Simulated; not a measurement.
# Beyond Born charges in AgI

Wanted: dynamical quadrupoles and the clamped-ion piezoelectric tensor of AgI. The cell was relaxed beforehand at this level; its volume lies 12.9 % under that of the starting entry.

Program: an electronic-structure code. Level of theory: DFT LDA, scalar-relativistic, plane waves, norm-conserving pseudopotentials. Results are calculated unless marked as measured.

### Step 1. The starting structure

It takes space group F-43m (No. 216, cubic). The conventional cell has a = 6.344 Å, b = 6.344 Å, c = 6.344 Å, α = 90.00°, β = 90.00°, γ = 90.00°. Nearest to Ag lie 4 I at 2.75 Å. I has 4 Ag at 2.75 Å nearest. Farther neighbours and most contacts between anions are not listed. That group holds within 0.01 Å; judged at 0.001 Å it is I-4m2 (No. 119).

### Step 2. Tighter thresholds

The runs that follow take small differences, which need a base closer to rest than an ordinary relaxation gives.

input.yaml

```yaml
crystal:
  lattice:
    - [-2.2432210774, 2.2432210774, 3.1709798921]
    - [2.2432210774, -2.2432210774, 3.1709798921]
    - [2.2432210774, 2.2432210774, -3.1709798921]
  atoms:
    - { symbol: Ag, position: [0.25, 0.75, 0.5] }
    - { symbol: I, position: [0.0, 0.0, 0.0] }
kpoints:
  mp_grid: { grid: [8, 8, 8] }
hamiltonian:
  xc: lda
  pseudopotentials: { kind: nc }
scf:
  occupations: { method: fixed }
output:
  forces: true
  stress: true
  eigenvalues: true
relax:
  adjacent_minimum: "off"
  f_tol: 0.001
  max_steps: 60
  cell: { stress_tol: 0.01 }
```

Launch:

```console
dft run input.yaml --threads 4 --pin off --max-ram 9216MiB --backend cpu --events-out ev --progress --plain --runs-dir out
```

Numbers of over 12 decimals in the logs are rounded to 6 here.

The log of the run:

```text
Engine: dft, x86_64-unknown-linux-gnu
Pseudopotentials: kind: nc
Pseudopotential: Ag, nc, valence charge 19, recommended cutoff 1170.089609 eV (normal), Ag.nc.paw (PseudoDojo's, or run here from an input of PseudoDojo's)
Pseudopotential: I, nc, valence charge 7, recommended cutoff 952.398519 eV (normal), I.nc.paw (PseudoDojo's, or run here from an input of PseudoDojo's)
Functional definition: SPW92
  exchange = slater_x
  correlation = pw_c
Crystal: 2 atoms, lattice volume = 63.826 Å³
Basis set: ecut = 1170.089609 eV, 5817 PW (Γ)
Bands: 17, of which v1, the nominal top of the filled ones, is band 13 counted from 1 (12 counted from 0)
Symmetry: 8 space group operations
Space group: I-4m2 (ITA 119), of the structure as read, at distance tolerance 4.0e-5 Å
k-points: 59 of 512 (time reversal used)
Non-local potential: Ag, projectors of the file, l = 0: 2, l = 1: 2, l = 2: 2
Non-local potential: I, projectors of the file, l = 0: 2, l = 1: 2, l = 2: 2, l = 3: 2
Initial density: superposition of atomic densities (chi_scale 0.1, normalization cell, long waves kept (reshape's long-wave potential 0.00 eV rms))
Initial wavefunctions: pseudopotential atomic-orbital guess
Functional: x = slater, c = lda
SCF iter   1: F=—  HF=-4572.033012 eV  |F-HF|=—  |Δ(HF+E_count)|=         —  Δρ=2.40e-2  dr2=4.49e-1  ethr=3.10e-3  ⟨swp⟩=5.9  Hψ=4621  notcnv=0  defer=106
preconditioner: auto → none  [insulator: Δε(μ)=1.047 eV  Ē_g=10.109 eV  n_scr=14 (ndim 8)  ℏωp=19.7 eV  f_vac=0.096  ε∞_Penn≈4.8]
SCF iter   2: F=—  HF=-4571.919869 eV  |F-HF|=—  |Δ(HF+E_count)|=   1.13e-1  Δρ=1.42e-2  dr2=1.19e-1  ethr=1.73e-3  ⟨swp⟩=3.9  Hψ=2434  notcnv=0  defer=114
SCF iter   3: F=—  HF=-4571.887767 eV  |F-HF|=—  |Δ(HF+E_count)|=   3.21e-2  Δρ=4.13e-3  dr2=6.71e-3  ethr=4.58e-4  ⟨swp⟩=2.7  Hψ=1704  notcnv=0  defer=115
SCF iter   4: F=—  HF=-4571.885910 eV  |F-HF|=—  |Δ(HF+E_count)|=   1.86e-3  Δρ=1.16e-3  dr2=4.15e-4  ethr=2.58e-5  ⟨swp⟩=2.1  Hψ=2281  notcnv=0  defer=116
SCF iter   5: F=—  HF=-4571.885823 eV  |F-HF|=—  |Δ(HF+E_count)|=   8.65e-5  Δρ=1.84e-4  dr2=5.98e-6  ethr=1.60e-6  ⟨swp⟩=2.7  Hψ=1699  notcnv=0  defer=114
SCF iter   6: F=—  HF=-4571.885732 eV  |F-HF|=—  |Δ(HF+E_count)|=   9.10e-5  Δρ=3.13e-5  dr2=1.84e-7  ethr=2.30e-8  ⟨swp⟩=2.7  Hψ=1804  notcnv=0  defer=73
SCF iter   7: F=-4571.885732 eV  HF=-4571.885732 eV  |F-HF|=1.19e-8  |Δ(HF+E_count)|=   7.06e-8  Δρ=1.00e-5  dr2=1.74e-8  ethr=3.85e-10  ⟨swp⟩=8.2  Hψ=6162  notcnv=0
SCF 1 converged in 7 iterations: F = -4571.885732 eV  dr2 = 1.74e-8
relax step   1: F+E_penalty+E_count = -4571.88573236 eV  Δ(F+E_penalty+E_count) = +0.000e0 eV  max|allowed force component| = 1.943e-16 eV/Å  Δτ_max = 0.0000 Å  P = -0.012 GPa  Ω = 63.826 Å³  (7 SCF iters, dr2 threshold 1.00e-7 eV, accepted)
Crystal: 2 atoms, lattice volume = 63.800 Å³
Initial density: handed on by an earlier stage of this run
Initial wavefunctions: those handed on with the density
iter 1 solved again at ethr=2.72e-9 eV; its pass at ethr=3.10e-3 eV (dr2=7.06e-7 eV) is discarded
SCF iter   1: F=—  HF=-4571.885735 eV  |F-HF|=—  |Δ(HF+E_count)|=         —  Δρ=1.65e-5  dr2=1.22e-7  ethr=2.72e-9  ⟨swp⟩=3.0  Hψ=5835  notcnv=0
preconditioner: auto → none  [insulator: Δε(μ)=1.054 eV  Ē_g=9.844 eV  n_scr=14 (ndim 8)  ℏωp=19.7 eV  f_vac=0.119  ε∞_Penn≈5.0]
SCF iter   2: F=—  HF=-4571.885735 eV  |F-HF|=—  |Δ(HF+E_count)|=   2.05e-8  Δρ=7.15e-6  dr2=2.91e-8  ethr=4.70e-10  ⟨swp⟩=2.0  Hψ=1711  notcnv=0
SCF iter   3: F=—  HF=-4571.885735 eV  |F-HF|=—  |Δ(HF+E_count)|=   5.82e-9  Δρ=3.26e-6  dr2=4.88e-9  ethr=1.12e-10  ⟨swp⟩=2.1  Hψ=1643  notcnv=0
SCF iter   4: F=—  HF=-4571.885735 eV  |F-HF|=—  |Δ(HF+E_count)|=  3.06e-10  Δρ=1.36e-6  dr2=8.15e-10  ethr=1.88e-11  ⟨swp⟩=2.2  Hψ=1778  notcnv=0
SCF iter   5: F=-4571.885735 eV  HF=-4571.885735 eV  |F-HF|=4.55e-12  |Δ(HF+E_count)|=  2.46e-11  Δρ=3.48e-7  dr2=4.93e-11  ethr=1.60e-12  ⟨swp⟩=7.0  Hψ=5611  notcnv=0
SCF 2 converged in 5 iterations: F = -4571.885735 eV  dr2 = 4.93e-11
relax step   2: F+E_penalty+E_count = -4571.88573541 eV  Δ(F+E_penalty+E_count) = -3.050e-6 eV  max|allowed force component| = 1.943e-16 eV/Å  Δτ_max = 0.0000 Å  P = +0.005 GPa  Ω = 63.800 Å³  energy of the carried Pulay correction = +2.461e-6 eV  (5 SCF iters, dr2 threshold 4.16e-10 eV, accepted)
Initial wavefunctions: pseudopotential atomic-orbital guess (no wavefunctions were taken with the density)
iter 1 solved again at ethr=5.18e-8 eV; its pass at ethr=3.10e-3 eV (dr2=1.35e-5 eV) is discarded
SCF iter   1: F=—  HF=-4571.885823 eV  |F-HF|=—  |Δ(HF+E_count)|=         —  Δρ=9.40e-7  dr2=1.85e-10  ethr=5.18e-8  ⟨swp⟩=4.3  Hψ=8656  notcnv=0  defer=117
eigensolver tolerance schedule: the retry pair's looser diagonalisation over-reported the residual by 72863.67 of it (diagonalisation noise at an unbounded share of the residual, at the tolerance the schedule requests for it); recorded, not acted on — ethr = c·dr2/N_el stays at c = 1.0e-1
SCF iter   2: F=—  HF=-4571.885733 eV  |F-HF|=—  |Δ(HF+E_count)|=   8.98e-5  Δρ=7.15e-7  dr2=1.42e-10  ethr=7.11e-13 (applied; sched 1.00e-12)  ⟨swp⟩=4.2  Hψ=3182  notcnv=0  defer=114
SCF iter   3: F=—  HF=-4571.885733 eV  |F-HF|=—  |Δ(HF+E_count)|=  3.18e-11  Δρ=3.56e-7  dr2=1.68e-11  ethr=5.45e-13 (applied; sched 1.00e-12)  ⟨swp⟩=3.0  Hψ=1884  notcnv=0  defer=114
SCF iter   4: F=—  HF=-4571.885733 eV  |F-HF|=—  |Δ(HF+E_count)|=  9.09e-13  Δρ=1.47e-7  dr2=3.46e-12  ethr=6.45e-14 (applied; sched 1.00e-12)  ⟨swp⟩=1.0  Hψ=1005  notcnv=0  defer=114
SCF iter   5: F=-4571.885733 eV  HF=-4571.885733 eV  |F-HF|=5.46e-12  |Δ(HF+E_count)|=  1.82e-12  Δρ=3.91e-8  dr2=2.53e-13  ethr=1.00e-12  ⟨swp⟩=9.0  Hψ=6879  notcnv=0
SCF 3 converged in 5 iterations: F = -4571.885733 eV  dr2 = 2.53e-13
relax step   3: F+E_penalty+E_count = -4571.88573324 eV  Δ(F+E_penalty+E_count) = +2.169e-6 eV  max|allowed force component| = 1.943e-16 eV/Å  Δτ_max = 0.0000 Å  P = +0.005 GPa  Ω = 63.800 Å³  stress off target by 7.08e-3 GPa  SCF on the basis re-selected at this cell (its energy is not comparable with the rows above)  (5 SCF iters)
basis re-selected at this cell: Δ(F+E_penalty+E_count) = +2.169e-6 eV, ΔP = -0.000 GPa vs the last step (what re-selecting the basis moved, of the pressure what is left beyond the Pulay correction that the steps carried, after the strain that the cell walked since its last selection, with what the two solves' SCF thresholds leave and, on support functions, any second-order correction that the steps lacked; it is no m [...]
SCF converged after 5 iterations
Free energy (F): -4571.885733 eV
Harris-Foulkes:  -4571.885733 eV  (|F-HF|=5.46e-12)
Internal energy: -4571.885733 eV  (E = F + TS)
E sigma→0 (E₀):  -4571.885733 eV
Fermi energy:    6.318096 eV
--- Per-component energies (eV) ---
  E_band       = -420.868789
  E_kinetic    = 1530.589081
  E_local      = -4637.025868  (includes V_loc(G=0)·N_el)
  E_nonlocal   = -8.859908
  E_hartree    = 1654.560987
  E_xc         = -735.293465
  E_vxc        = -614.694089  (∫ρ·V_xc dr)
  E_ewald      = -2375.856560
  E_smearing   = -0.000000  (= −TS)
  E_closure    = 0.000000  (closes the sum)
  Σ components = -4571.885733   (vs F -4571.885733, Δ=0.00e0)
--- Forces (eV/Å), atoms counted from 1 ---
  atom   1  Ag     0.00000000     0.00000000    -0.00000000
  atom   2  I     -0.00000000     0.00000000     0.00000000
  max |Σ_I F_I| component: 5.55e-17 eV/Å
--- Stress (GPa, compression-positive) ---
        0.004258       0.000000       0.000000
        0.000000       0.004258       0.000000
        0.000000       0.000000       0.007082
  P = ⅓ Tr σ = 0.0052 GPa (0.052 kbar)
--- Band table (eV; the first three rows and the last of 59) ---
  k-point 0: bands = [... 9 lower, 2.8802, 6.3173, 6.3173, 6.3181, 7.3721, 11.8519, 11.8519, 11.8526]
  k-point 1: bands = [... 9 lower, 2.8950, 5.5624, 5.9785, 5.9795, 8.3591, 11.1904, 12.3115, 12.3127]
  k-point 2: bands = [... 9 lower, 2.9313, 4.6498, 5.2493, 5.2506, 9.5804, 10.3081, 13.4519, 13.4551]
  k-point 58: bands = [... 9 lower, 3.0114, 3.3853, 4.2603, 4.2603, 9.5393, 9.9773, 14.8218, 16.0508]
--- Relaxed structure (2 steps of the walk, 2 accepted, 1 SCFs on fresh bases) ---
  F+E_penalty+E_count = -4571.88573324 eV   max|allowed force component| = 1.943e-16 eV/Å   (the final SCF, on the basis selected at the relaxed cell)
  cell:  # Å, volume = 63.7999 Å³
    - [-2.242858, 2.242858, 3.170709]
    - [2.242858, -2.242858, 3.170709]
    - [2.242858, 2.242858, -3.170709]
  atoms:
    - { symbol: Ag, position: [0.250000, 0.750000, 0.500000] }
    - { symbol: I, position: [0, 0, 0] }
```

It took 88 s on 4 threads of Intel Xeon at 2.50GHz (Skylake/Cascade Lake), shared host; peak memory 0.6 GiB.

Little changed from the start: no atom moved by 0.005 Å and no cell edge by 0.1 %.

This step gave:

```yaml
free_energy: -4571.8857 eV
pressure: 0.005200 GPa
energy_per_atom: -2285.9429 eV
volume_per_atom: 31.90 Å³/atom
vbm_k: 0, 0, 0
cbm_k: 0, 0, 0
gap_on_the_ground_state_mesh: 1.054 eV
direct_gap_on_the_ground_state_mesh: 1.054 eV
```

### Step 3. Dynamical quadrupoles

Beyond the dipole, a moving atom induces a quadrupole, which enters the long-range coupling of acoustic modes.

input.yaml, the sections that differ from step 2:

```yaml
crystal:
  lattice:
    - [-2.2428582409, 2.2428582409, 3.1707085202]
    - [2.2428582409, -2.2428582409, 3.1707085202]
    - [2.2428582409, 2.2428582409, -3.1707085202]
  atoms:
    - { symbol: Ag, position: [0.25, 0.75, 0.5] }
    - { symbol: I, position: [0.0, 0.0, 0.0] }
output:
  eigenvalues: true
phonons:
  method: dfpt
  dielectric: true
  rigid_motions: translations
  dynamical_quadrupoles: true
# kpoints, hamiltonian, scf: as in step 2
# relax: removed
```

The log of the run:

```text
Engine: dft, x86_64-unknown-linux-gnu
Pseudopotentials: kind: nc
Pseudopotential: Ag, nc, valence charge 19, recommended cutoff 1170.089609 eV (normal), Ag.nc.paw (PseudoDojo's, or run here from an input of PseudoDojo's)
Pseudopotential: I, nc, valence charge 7, recommended cutoff 952.398519 eV (normal), I.nc.paw (PseudoDojo's, or run here from an input of PseudoDojo's)
Functional definition: SPW92
  exchange = slater_x
  correlation = pw_c
Crystal: 2 atoms, lattice volume = 63.800 Å³
Basis set: ecut = 1170.089609 eV, 5817 PW (Γ), exchange–correlation on 108×108×108 points (8 copies of the dense FFT grid, shifted against one another)
Bands: 17, of which v1, the nominal top of the filled ones, is band 13 counted from 1 (12 counted from 0)
Symmetry: 8 space group operations
k-points: 150 of 512 (irreducible under 2 space group operations, time reversal used)
Non-local potential: Ag, projectors of the file, l = 0: 2, l = 1: 2, l = 2: 2
Non-local potential: I, projectors of the file, l = 0: 2, l = 1: 2, l = 2: 2, l = 3: 2
Initial density: superposition of atomic densities (chi_scale 0.1, normalization cell, long waves kept (reshape's long-wave potential 0.00 eV rms))
Initial wavefunctions: pseudopotential atomic-orbital guess
Functional: x = slater, c = lda
SCF iter   1: F=—  HF=-4572.032962 eV  |F-HF|=—  |Δ(HF+E_count)|=         —  Δρ=2.40e-2  dr2=4.48e-1  ethr=3.10e-3  ⟨swp⟩=5.9  Hψ=11795  notcnv=0  defer=267
preconditioner: auto → none  [insulator: Δε(μ)=1.048 eV  Ē_g=10.111 eV  n_scr=14 (ndim 8)  ℏωp=19.7 eV  f_vac=0.096  ε∞_Penn≈4.8]
SCF iter   2: F=—  HF=-4571.919859 eV  |F-HF|=—  |Δ(HF+E_count)|=   1.13e-1  Δρ=1.42e-2  dr2=1.19e-1  ethr=1.72e-3  ⟨swp⟩=3.9  Hψ=6180  notcnv=0  defer=292
SCF iter   3: F=—  HF=-4571.887763 eV  |F-HF|=—  |Δ(HF+E_count)|=   3.21e-2  Δρ=4.14e-3  dr2=6.72e-3  ethr=4.58e-4  ⟨swp⟩=2.7  Hψ=4338  notcnv=0  defer=293
SCF iter   4: F=—  HF=-4571.885907 eV  |F-HF|=—  |Δ(HF+E_count)|=   1.86e-3  Δρ=1.16e-3  dr2=4.14e-4  ethr=2.58e-5  ⟨swp⟩=2.0  Hψ=5763  notcnv=0  defer=298
SCF iter   5: F=—  HF=-4571.885823 eV  |F-HF|=—  |Δ(HF+E_count)|=   8.42e-5  Δρ=1.84e-4  dr2=5.98e-6  ethr=1.59e-6  ⟨swp⟩=2.8  Hψ=4466  notcnv=0  defer=292
SCF iter   6: F=—  HF=-4571.885825 eV  |F-HF|=—  |Δ(HF+E_count)|=   1.91e-6  Δρ=3.17e-5  dr2=1.90e-7  ethr=2.30e-8  ⟨swp⟩=2.5  Hψ=4543  notcnv=0  defer=198
SCF iter   7: F=—  HF=-4571.885733 eV  |F-HF|=—  |Δ(HF+E_count)|=   9.19e-5  Δρ=9.95e-6  dr2=1.74e-8  ethr=7.32e-10  ⟨swp⟩=2.7  Hψ=4517  notcnv=0  defer=2
SCF iter   8: F=-4571.885733 eV  HF=-4571.885733 eV  |F-HF|=9.09e-13  |Δ(HF+E_count)|=   8.19e-9  Δρ=3.14e-7  dr2=1.44e-11  ethr=1.00e-12  ⟨swp⟩=9.8  Hψ=20964  notcnv=0
SCF 1 converged in 8 iterations: F = -4571.885733 eV  dr2 = 1.44e-11
NSCF: frozen V_eff on 2 k-points
NSCF: frozen V_eff on 59 k-points
[...]
DFPT response loops at q = (0, 0, 0) (fractional): preconditioner auto → none (the input reference at scf.mixing.eps_inf says where Resta's filter doesn't serve); β = 0.50; Anderson in place of MSR1; while a model of the screening serves, it and β = 1 on shorter waves in the place of filter and β
DFPT response loops at Γ: preconditioner auto → none (the input reference at scf.mixing.eps_inf says where Resta's filter doesn't serve); β = 0.50; Broyden in place of MSR1
WARN: field response: the 8×8×8 k-mesh looks too coarse for the field response at k = (0.0000, 0.0000, 0.0000), direct gap 1.054 eV: take ε∞, Z* and everything formed from them as unconverged in the mesh. The response there varies over an interband length of 2.95 Å as this mesh's differences read it, which a coarse mesh reads short; the mesh's real-space period, 35.9 Å, is under 14 times that, 41.3 Å: field_mesh: auto, beside no phonons.dynamical_quadrupoles, solves it inside a basis that this mesh spans and, under method: fd, where it gets none, on a denser mesh; else type a denser kpoints.mp_grid, and compare
phonons.dynamical_quadrupoles, q = [0.0032, 0.0196, 0.0064]: solved on the whole k mesh, with every displacement of the atoms that it solves, because it does not carry the k mesh onto itself
NSCF: frozen V_eff on 1024 k-points
DFPT response loops at q = (0.00321014, 0.019620, 0.00642724) (fractional): mixed as the last ones told, above
phonons.dynamical_quadrupoles, q = [0.0064, 0.0392, 0.0129]: solved on the whole k mesh, with every displacement of the atoms that it solves, because it does not carry the k mesh onto itself
NSCF: frozen V_eff on 1024 k-points
DFPT response loops at q = (0.00642027, 0.039239, 0.012854) (fractional): mixed as the last ones told, above
```

Run time: 77 min. Hardware: 4 threads; peak memory 4.1 GiB.

In the SCF lines HF is the Harris–Foulkes energy and dr2 the Hartree energy of the density residual, in eV; the loop may stop once dr2 is under the threshold and the program's other checks hold. Hψ counts applications of the Hamiltonian.

The run was cut off at the time limit after its SCF cycle had converged; no result of it is taken.

[end of part 1 of 2]

[Launcher and loader lines and one remark on files are left out of these logs.]

[Logs are printed without paths, hosts, clocks, repeated set-up lines and the standing remarks that a program may print on its own settings, such as how far it seeks lower states.]

[Hosts, paths, dates, database ids (printed as entryN), source tags and the programs' standing remarks are cut or masked in the printed files.]
